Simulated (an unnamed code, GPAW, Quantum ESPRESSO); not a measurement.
# The valence band of GaS as photoemission sees it, part 6 of 9

What would valence photoemission of GaS look like, and what sets its shape?

unnamed code, Quantum ESPRESSO 7.5 and GPAW 26.7.0; DFT, PBEsol, plane-wave PAW, default files, scalar-relativistic (the session's first sound run).

So far. Step 4 (With LDA): At this level the gap is 1.40 eV on the path. Step 5 (Quantum ESPRESSO: self-consistent run): At this level the gap is 1.47 eV on the k-mesh of the self-consistent run, which can miss the band edges.

### Step 7. Projected DOS and spectra

Level of this step: DFT, PBEsol, plane waves, ultrasoft GBRV pseudopotentials, scalar-relativistic (Quantum ESPRESSO).

projwfc.x splits the states by atom and shell, which the spectra need, since each shell has its own cross section.

File projwfc.in:

```
&projwfc
  prefix = 'pes'
  outdir = './tmp'
  filpdos = 'pes'
  ngauss = 0
  degauss = 0.00735
  DeltaE = 0.05
  Emin = -20.07
  Emax = 19.93
/
```

Launch:

```bash
$ OMP_NUM_THREADS=1 mpirun -n 4 projwfc.x -nk 4 -in projwfc.in > projwfc.out
```

Output:

```text
[banner, memory and clock lines left out]
Program PROJWFC v.7.5 starts

          URL

     ./tmp/pes.save/

     IMPORTANT: XC functional enforced from input :
     Exchange-correlation= PBESOL
                           (   1   4  10   8   0   0   0)
     Any further DFT definition will be discarded
     Please, verify this is what you really want

     G-vector sticks info

     Check: negative core charge=   -0.000001

     Gaussian broadening (read from input): ngauss,degauss=   0    0.007350

     Calling projwave ....

  Problem Sizes
  natomwfc =           64
  nbnd     =           70
  nkstot   =           57
  npwx     =         5018
  nkb      =          144

     Atomic states used for projection
     (read from pseudopotential files):

     state #   1: atom   1 (Ga ), wfc  1 (l=1 m= 1)
     state #   2: atom   1 (Ga ), wfc  1 (l=1 m= 2)
     state #   3: atom   1 (Ga ), wfc  1 (l=1 m= 3)
     state #   4: atom   1 (Ga ), wfc  2 (l=2 m= 1)
     state #   5: atom   1 (Ga ), wfc  2 (l=2 m= 2)
     state #   6: atom   1 (Ga ), wfc  2 (l=2 m= 3)
     state #   7: atom   1 (Ga ), wfc  2 (l=2 m= 4)
     state #   8: atom   1 (Ga ), wfc  2 (l=2 m= 5)
     state #   9: atom   1 (Ga ), wfc  3 (l=0 m= 1)
     state #  10: atom   1 (Ga ), wfc  4 (l=1 m= 1)
     state #  11: atom   1 (Ga ), wfc  4 (l=1 m= 2)
     state #  12: atom   1 (Ga ), wfc  4 (l=1 m= 3)
     state #  13: atom   2 (Ga ), wfc  1 (l=1 m= 1)
     state #  14: atom   2 (Ga ), wfc  1 (l=1 m= 2)
     state #  15: atom   2 (Ga ), wfc  1 (l=1 m= 3)
     state #  16: atom   2 (Ga ), wfc  2 (l=2 m= 1)
[...]
state #  41: atom   4 (Ga ), wfc  2 (l=2 m= 2)
     state #  42: atom   4 (Ga ), wfc  2 (l=2 m= 3)
     state #  43: atom   4 (Ga ), wfc  2 (l=2 m= 4)
     state #  44: atom   4 (Ga ), wfc  2 (l=2 m= 5)
     state #  45: atom   4 (Ga ), wfc  3 (l=0 m= 1)
     state #  46: atom   4 (Ga ), wfc  4 (l=1 m= 1)
     state #  47: atom   4 (Ga ), wfc  4 (l=1 m= 2)
     state #  48: atom   4 (Ga ), wfc  4 (l=1 m= 3)
     state #  49: atom   5 (S  ), wfc  1 (l=0 m= 1)
     state #  50: atom   5 (S  ), wfc  2 (l=1 m= 1)
     state #  51: atom   5 (S  ), wfc  2 (l=1 m= 2)
     state #  52: atom   5 (S  ), wfc  2 (l=1 m= 3)
     state #  53: atom   6 (S  ), wfc  1 (l=0 m= 1)
     state #  54: atom   6 (S  ), wfc  2 (l=1 m= 1)
     state #  55: atom   6 (S  ), wfc  2 (l=1 m= 2)
     state #  56: atom   6 (S  ), wfc  2 (l=1 m= 3)
     state #  57: atom   7 (S  ), wfc  1 (l=0 m= 1)
     state #  58: atom   7 (S  ), wfc  2 (l=1 m= 1)
     state #  59: atom   7 (S  ), wfc  2 (l=1 m= 2)
     state #  60: atom   7 (S  ), wfc  2 (l=1 m= 3)
     state #  61: atom   8 (S  ), wfc  1 (l=0 m= 1)
     state #  62: atom   8 (S  ), wfc  2 (l=1 m= 1)
     state #  63: atom   8 (S  ), wfc  2 (l=1 m= 2)
     state #  64: atom   8 (S  ), wfc  2 (l=1 m= 3)

 k =   0.0000000000  0.0000000000  0.0000000000
==== e(   1) =   -87.22256 eV ====
     psi = 0.125*[#   2]+0.125*[#   3]+0.125*[#  14]+0.125*[#  15]+0.125*[#  26]
          +0.125*[#  27]+0.125*[#  38]+0.125*[#  39]
    |psi|^2 = 1.000
==== e(   2) =   -87.22256 eV ====
     psi = 0.125*[#   2]+0.125*[#   3]+0.125*[#  14]+0.125*[#  15]+0.125*[#  26]
          +0.125*[#  27]+0.125*[#  38]+0.125*[#  39]
    |psi|^2 = 1.000
==== e(   3) =   -87.22231 eV ====
     psi = 0.125*[#   2]+0.125*[#   3]+0.125*[#  14]+0.125*[#  15]+0.125*[#  26]
          +0.125*[#  27]+0.125*[#  38]+0.125*[#  39]
    |psi|^2 = 1.000
==== e(   4) =   -87.22231 eV ====
     psi = 0.125*[#   2]+0.125*[#   3]+0.125*[#  14]+0.125*[#  15]+0.125*[#  26]
          +0.125*[#  27]+0.125*[#  38]+0.125*[#  39]
    |psi|^2 = 1.000
==== e(   5) =   -87.22131 eV ====
     psi = 0.125*[#   2]+0.125*[#   3]+0.125*[#  14]+0.125*[#  15]+0.125*[#  26]
          +0.125*[#  27]+0.125*[#  38]+0.125*[#  39]
    |psi|^2 = 1.000
==== e(   6) =   -87.22131 eV ====
     psi = 0.125*[#   2]+0.125*[#   3]+0.125*[#  14]+0.125*[#  15]+0.125*[#  26]
          +0.125*[#  27]+0.125*[#  38]+0.125*[#  39]
    |psi|^2 = 1.000
==== e(   7) =   -87.22105 eV ====
     psi = 0.125*[#   2]+0.125*[#   3]+0.125*[#  14]+0.125*[#  15]+0.125*[#  26]
          +0.125*[#  27]+0.125*[#  38]+0.125*[#  39]
    |psi|^2 = 1.000
==== e(   8) =   -87.22105 eV ====
     psi = 0.125*[#   2]+0.125*[#   3]+0.125*[#  14]+0.125*[#  15]+0.125*[#  26]
          +0.125*[#  27]+0.125*[#  38]+0.125*[#  39]
    |psi|^2 = 1.000
==== e(   9) =   -87.18511 eV ====
     psi = 0.250*[#   1]+0.250*[#  13]+0.250*[#  25]+0.250*[#  37]
    |psi|^2 = 1.000
==== e(  10) =   -87.18462 eV ====
     psi = 0.250*[#   1]+0.250*[#  13]+0.250*[#  25]+0.250*[#  37]
    |psi|^2 = 1.000
==== e(  11) =   -87.17229 eV ====
     psi = 0.250*[#   1]+0.250*[#  13]+0.250*[#  25]+0.250*[#  37]
    |psi|^2 = 1.000
==== e(  12) =   -87.17222 eV ====
     psi = 0.250*[#   1]+0.250*[#  13]+0.250*[#  25]+0.250*[#  37]
    |psi|^2 = 1.000
==== e(  13) =    -8.03262 eV ====
     psi = 0.228*[#   4]+0.228*[#  16]+0.228*[#  28]+0.228*[#  40]+0.015*[#  49]
          +0.015*[#  53]+0.015*[#  57]+0.015*[#  61]+0.004*[#   9]+0.004*[#  21]
          +0.004*[#  33]+0.004*[#  45]+0.001*[#  50]+0.001*[#  54]+0.001*[#  58]
          +0.001*[#  62]+0.001*[#  10]+0.001*[#  22]+0.001*[#  34]+0.001*[#  46]

    |psi|^2 = 1.000
==== e(  14) =    -8.02723 eV ====
     psi = 0.234*[#   4]+0.234*[#  16]+0.234*[#  28]+0.234*[#  40]+0.011*[#  49]
          +0.011*[#  53]+0.011*[#  57]+0.011*[#  61]+0.003*[#   9]+0.003*[#  21]
          +0.003*[#  33]+0.003*[#  45]+0.002*[#  50]+0.002*[#  54]+0.002*[#  58]
          +0.002*[#  62]
    |psi|^2 = 1.000
==== e(  15) =    -7.89464 eV ====
     psi = 0.069*[#   7]+0.069*[#   8]+0.069*[#  19]+0.069*[#  20]+0.069*[#  31]
          +0.069*[#  32]+0.069*[#  43]+0.069*[#  44]+0.055*[#   5]+0.055*[#   6]
          +0.055*[#  17]+0.055*[#  18]+0.055*[#  29]+0.055*[#  30]+0.055*[#  41]
          +0.055*[#  42]
    |psi|^2 = 0.999
==== e(  16) =    -7.89464 eV ====
     psi = 0.069*[#   7]+0.069*[#   8]+0.069*[#  19]+0.069*[#  20]+0.069*[#  31]
          +0.069*[#  32]+0.069*[#  43]+0.069*[#  44]+0.055*[#   5]+0.055*[#   6]
          +0.055*[#  17]+0.055*[#  18]+0.055*[#  29]+0.055*[#  30]+0.055*[#  41]
          +0.055*[#  42]
    |psi|^2 = 0.999
[...]
psi = 0.069*[#   7]+0.069*[#   8]+0.069*[#  19]+0.069*[#  20]+0.069*[#  31]
          +0.069*[#  32]+0.069*[#  43]+0.069*[#  44]+0.055*[#   5]+0.055*[#   6]
          +0.055*[#  17]+0.055*[#  18]+0.055*[#  29]+0.055*[#  30]+0.055*[#  41]
          +0.055*[#  42]
[...]
psi = 0.069*[#   7]+0.069*[#   8]+0.069*[#  19]+0.069*[#  20]+0.069*[#  31]
          +0.069*[#  32]+0.069*[#  43]+0.069*[#  44]+0.055*[#   5]+0.055*[#   6]
[...]
+0.001*[#  54]+0.001*[#  58]+0.001*[#  62]
[...]
+0.001*[#  33]+0.001*[#  45]
[...]
k =   0.0000000000  0.0000000000  0.0578225806
[...]
+0.125*[#  27]+0.125*[#  38]+0.125*[#  39]
[...]
+0.125*[#  27]+0.125*[#  38]+0.125*[#  39]
[...]
+0.125*[#  27]+0.125*[#  38]+0.125*[#  39]
[...]
+0.125*[#  27]+0.125*[#  38]+0.125*[#  39]
[...]
+0.125*[#  27]+0.125*[#  38]+0.125*[#  39]
[...]
+0.125*[#  27]+0.125*[#  38]+0.125*[#  39]
[...]
+0.125*[#  27]+0.125*[#  38]+0.125*[#  39]
[...]
psi = 0.250*[#   1]+0.250*[#  13]+0.250*[#  25]+0.250*[#  37]
[...]
psi = 0.250*[#   1]+0.250*[#  13]+0.250*[#  25]+0.250*[#  37]
[...]
psi = 0.250*[#   1]+0.250*[#  13]+0.250*[#  25]+0.250*[#  37]
[...]
psi = 0.250*[#   1]+0.250*[#  13]+0.250*[#  25]+0.250*[#  37]
[...]
+0.053*[#  57]+0.053*[#  61]
[...]
+0.002*[#  58]+0.002*[#  62]
[...]
+0.002*[#  58]+0.002*[#  62]
[...]
k =   0.0000000000  0.0000000000 -0.1156451613
[...]
psi = 0.250*[#   1]+0.250*[#  13]+0.250*[#  25]+0.250*[#  37]
[...]
psi = 0.250*[#   1]+0.250*[#  13]+0.250*[#  25]+0.250*[#  37]
[...]
psi = 0.250*[#   1]+0.250*[#  13]+0.250*[#  25]+0.250*[#  37]
[...]
psi = 0.250*[#   1]+0.250*[#  13]+0.250*[#  25]+0.250*[#  37]
[...]
k =   0.0000000000  0.0962250449  0.0000000000
[...]
psi = 0.250*[#   1]+0.250*[#  13]+0.250*[#  25]+0.250*[#  37]
[...]
psi = 0.250*[#   1]+0.250*[#  13]+0.250*[#  25]+0.250*[#  37]
[...]
psi = 0.250*[#   1]+0.250*[#  13]+0.250*[#  25]+0.250*[#  37]
[...]
psi = 0.250*[#   1]+0.250*[#  13]+0.250*[#  25]+0.250*[#  37]
[...]
+0.002*[#  58]+0.002*[#  62]
[...]
+0.002*[#  49]+0.002*[#  53]+0.002*[#  57]+0.002*[#  61]
[...]
+0.004*[#  34]+0.004*[#  46]
[...]
+0.002*[#  34]+0.002*[#  46]
[...]
+0.002*[#  43]+0.002*[#  44]+0.002*[#  47]+0.002*[#  48]
[...]
+0.001*[#  43]+0.001*[#  44]+0.001*[#  47]+0.001*[#  48]
[...]
+0.002*[#  57]+0.002*[#  61]
[...]
+0.006*[#  34]+0.006*[#  46]
[...]
+0.007*[#  10]+0.007*[#  22]+0.007*[#  34]+0.007*[#  46]
[...]
+0.002*[#  47]+0.002*[#  48]
[...]
+0.010*[#  59]+0.010*[#  60]+0.010*[#  63]+0.010*[#  64]
[...]
+0.004*[#  47]+0.004*[#  48]
[...]
+0.002*[#  58]+0.002*[#  62]
[...]
+0.001*[#  57]+0.001*[#  61]
[...]
+0.002*[#  57]+0.002*[#  61]
[...]
+0.002*[#  35]+0.002*[#  36]+0.002*[#  47]+0.002*[#  48]
[...]
+0.002*[#  35]+0.002*[#  36]+0.002*[#  47]+0.002*[#  48]
[...]
k =   0.0000000000  0.0962250449  0.0578225806
[...]
psi = 0.250*[#   1]+0.250*[#  13]+0.250*[#  25]+0.250*[#  37]
[...]
psi = 0.250*[#   1]+0.250*[#  13]+0.250*[#  25]+0.250*[#  37]
[...]
psi = 0.250*[#   1]+0.250*[#  13]+0.250*[#  25]+0.250*[#  37]
[...]
psi = 0.250*[#   1]+0.250*[#  13]+0.250*[#  25]+0.250*[#  37]
[...]
[... cut ...]
psi = 0.250*[#   1]+0.250*[#  13]+0.250*[#  25]+0.250*[#  37]
[...]
psi = 0.247*[#   4]+0.247*[#  16]+0.247*[#  28]+0.247*[#  40]
[...]
psi = 0.247*[#   4]+0.247*[#  16]+0.247*[#  28]+0.247*[#  40]
[...]
+0.017*[#  42]
[...]
+0.017*[#  42]
[...]
+0.030*[#  44]
[...]
+0.030*[#  44]
[...]
+0.039*[#  44]
[...]
+0.039*[#  44]
[...]
psi = 0.248*[#   4]+0.248*[#  16]+0.248*[#  28]+0.248*[#  40]
[...]
psi = 0.248*[#   4]+0.248*[#  16]+0.248*[#  28]+0.248*[#  40]
[...]
+0.003*[#  33]+0.003*[#  45]
[...]
+0.003*[#  33]+0.003*[#  45]
[...]
+0.001*[#  46]
[...]
+0.001*[#  46]
[...]
+0.002*[#  35]+0.002*[#  36]+0.002*[#  47]+0.002*[#  48]
[...]
+0.002*[#  35]+0.002*[#  36]+0.002*[#  47]+0.002*[#  48]
[...]
+0.002*[#  53]+0.002*[#  57]+0.002*[#  61]
[...]
+0.002*[#  53]+0.002*[#  57]+0.002*[#  61]
[...]
+0.001*[#  54]+0.001*[#  58]+0.001*[#  62]
[...]
+0.001*[#  54]+0.001*[#  58]+0.001*[#  62]
[...]
+0.007*[#  33]+0.007*[#  45]
[...]
+0.007*[#  33]+0.007*[#  45]
[...]
+0.002*[#  63]+0.002*[#  64]
[...]
+0.002*[#  63]+0.002*[#  64]
[...]
+0.003*[#  57]+0.003*[#  61]
[...]
psi = 0.111*[#  10]+0.111*[#  22]+0.111*[#  34]+0.111*[#  46]+0.051*[#  50]
[...]
+0.003*[#  57]+0.003*[#  61]
    |psi|^2 = 0.996
==== e(  51) =     8.96603 eV ====
     psi = 0.065*[#  11]+0.065*[#  12]+0.065*[#  23]+0.065*[#  24]+0.065*[#  35]
[...]
+0.001*[#  21]+0.001*[#  33]+0.001*[#  45]
    |psi|^2 = 0.895
==== e(  52) =     8.96603 eV ====
     psi = 0.065*[#  11]+0.065*[#  12]+0.065*[#  23]+0.065*[#  24]+0.065*[#  35]
[...]
+0.001*[#  21]+0.001*[#  33]+0.001*[#  45]
    |psi|^2 = 0.895
==== e(  53) =     9.82115 eV ====
     psi = 0.127*[#   9]+0.127*[#  21]+0.127*[#  33]+0.127*[#  45]+0.035*[#  51]
[...]
+0.003*[#  57]+0.003*[#  61]
    |psi|^2 = 0.918
==== e(  54) =     9.82115 eV ====
     psi = 0.127*[#   9]+0.127*[#  21]+0.127*[#  33]+0.127*[#  45]+0.035*[#  51]
[...]
+0.003*[#  57]+0.003*[#  61]
    |psi|^2 = 0.918
==== e(  55) =    11.12957 eV ====
     psi = 0.059*[#  11]+0.059*[#  12]+0.059*[#  23]+0.059*[#  24]+0.059*[#  35]
[...]
+0.009*[#  60]+0.009*[#  63]+0.009*[#  64]
    |psi|^2 = 0.866
==== e(  56) =    11.12957 eV ====
     psi = 0.059*[#  11]+0.059*[#  12]+0.059*[#  23]+0.059*[#  24]+0.059*[#  35]
[...]
+0.045*[#  58]+0.045*[#  62]+0.017*[#  49]+0.017*[#  53]+0.017*[#  57]
          +0.017*[#  61]+0.016*[#   9]+0.016*[#  21]+0.016*[#  33]+0.016*[#  45]
          +0.009*[#  51]+0.009*[#  52]+0.009*[#  55]+0.009*[#  56]+0.009*[#  59]
          +0.009*[#  60]+0.009*[#  63]+0.009*[#  64]
    |psi|^2 = 0.866
==== e(  57) =    11.95538 eV ====
     psi = 0.061*[#  11]+0.061*[#  12]+0.061*[#  23]+0.061*[#  24]+0.061*[#  35]
          +0.061*[#  36]+0.061*[#  47]+0.061*[#  48]+0.030*[#  51]+0.030*[#  52]
          +0.030*[#  55]+0.030*[#  56]+0.030*[#  59]+0.030*[#  60]+0.030*[#  63]
          +0.030*[#  64]+0.004*[#  50]+0.004*[#  54]+0.004*[#  58]+0.004*[#  62]
          +0.004*[#  10]+0.004*[#  22]+0.004*[#  34]+0.004*[#  46]+0.002*[#   9]
          +0.002*[#  21]+0.002*[#  33]+0.002*[#  45]+0.002*[#  49]+0.002*[#  53]
          +0.002*[#  57]+0.002*[#  61]
    |psi|^2 = 0.781
==== e(  58) =    11.95538 eV ====
     psi = 0.061*[#  1
```

This step gave:

```
gap from the DOS mesh                          : 1.466 eV
share of occupied states in no projected shell : 0.0023 of the occupied states in the window
```

Simulated valence spectra by photon energy, shown to 13 eV, since a deeper line would dwarf them at some energies; the 100 % can be that line's tail at the edge; this run's widths, added to any smearing of the DOS itself: Gaussian 0.6 eV, Lorentzian 0.2 eV plus 0.05 an eV of depth. Table of intensity by binding energy, zero at the valence-band maximum; values in % of the maximum within 13 eV:

```
binding energy (eV)  21.2 eV  150 eV  600 eV  1486.7 eV  8047.8 eV
               -1.0     1.48    1.50    1.36       1.27      0.920
               -0.5     2.50    1.94    1.73       1.70       1.34
                0.0     7.13    3.72    3.24       3.51       3.20
                0.5     18.4    7.92    6.86       8.05       8.14
                1.0     32.3    13.0    11.4       14.0       14.8
                1.5     47.2    18.5    16.0       19.3       18.8
                2.0     73.7    28.5    23.5       26.4       20.7
                2.5     98.5    38.0    30.4       32.7       21.5
                3.0     91.5    35.4    28.7       31.4       21.6
                3.5     70.7    28.0    23.4       26.8       21.7
                4.0     60.8    24.8    21.6       26.2       25.5
                4.5     44.7    19.5    17.4       21.9       24.9
                5.0     22.9    12.1    11.2       14.7       20.2
                5.5     16.1    10.2    9.93       13.7       22.2
                6.0     20.4    13.0    13.3       20.0       37.1
                6.5     29.6    18.6    19.9       32.7       66.4
                7.0     25.2    17.5    18.9       31.1       65.9
                7.5     15.5    12.9    13.6       20.9       43.6
                8.0     6.19    8.53    8.56       10.6       17.5
                8.5     2.65    7.55    7.32       7.29       8.11
                9.0     1.58    8.20    7.86       7.13       6.00
                9.5     1.10    9.56    9.15       8.02       5.82
               10.0    0.830    11.7    11.2       9.77       6.74
               10.5    0.657    14.9    14.4       12.8       9.10
               11.0    0.537    20.3    19.9       18.6       14.8
               11.5        -    31.1    31.4       32.6       31.1
               12.0        -    53.0    55.4       63.8       70.4
               12.5        -    77.5    80.6       91.4       99.5
```

Maxima picked by a test of local sharpness, so broad peaks and shoulders can be missing; peaks within 0.45 eV of a curve's cut are left out. Valence peaks, by row:

```
photon energy (eV)  binding energy (eV)  height (% of the maximum within 13 eV)  main shell  its share (%)
              21.2                6.611                                   30.12        S 3p          88.86
              21.2                2.611                                     100        S 3p          92.17
               150                14.71                                   771.9       Ga 3d          99.26
               150                6.661                                    19.2        S 3p          50.89
               150                2.611                                    38.6        S 3p          87.44
               600                14.71                                   710.6       Ga 3d          98.85
               600                6.661                                    20.7        S 3p          32.88
               600                2.661                                   30.86        S 3p          76.09
              1487                14.71                                   493.9       Ga 3d          96.49
              1487                6.661                                   34.32       Ga 4s          50.68
              1487                2.661                                   33.24        S 3p          63.24
              8048                14.71                                   88.54       Ga 3d          64.79
              8048                12.56                                     100        S 3s          84.52
              8048                6.711                                   71.13       Ga 4s           80.1
              8048                4.211                                    26.3       Ga 4s          50.64
              8048                2.811                                   21.79       Ga 4s          31.51
```

Spectra as before, but with a recipe of its own (widths, and in some runs the light), which changes peak heights and what is resolved: Gaussian 0.6 eV, Lorentzian 0.2 eV plus 0.05 times the binding energy, linear light, analyser at 10°, Fermi edge at 20 K; some photon energies differ too.

(Part 6 of 9 ends here.)

[Logs are printed without paths, hosts, clocks, repeated set-up lines and the standing remarks that a program may print on its own settings, such as how far it seeks lower states.]

[Hosts, paths, dates, database ids (printed as entryN), source tags and the programs' standing remarks are cut or masked in the printed files.]

[Maps of the electrostatic potential energy from the unnamed code leave out the sawtooth potential of an applied field or a dipole correction, so their vacuum need not be flat; work functions include it.]

[Peak lists hold at most the 14 tallest peaks of each spectrum; further lines can be left out.]
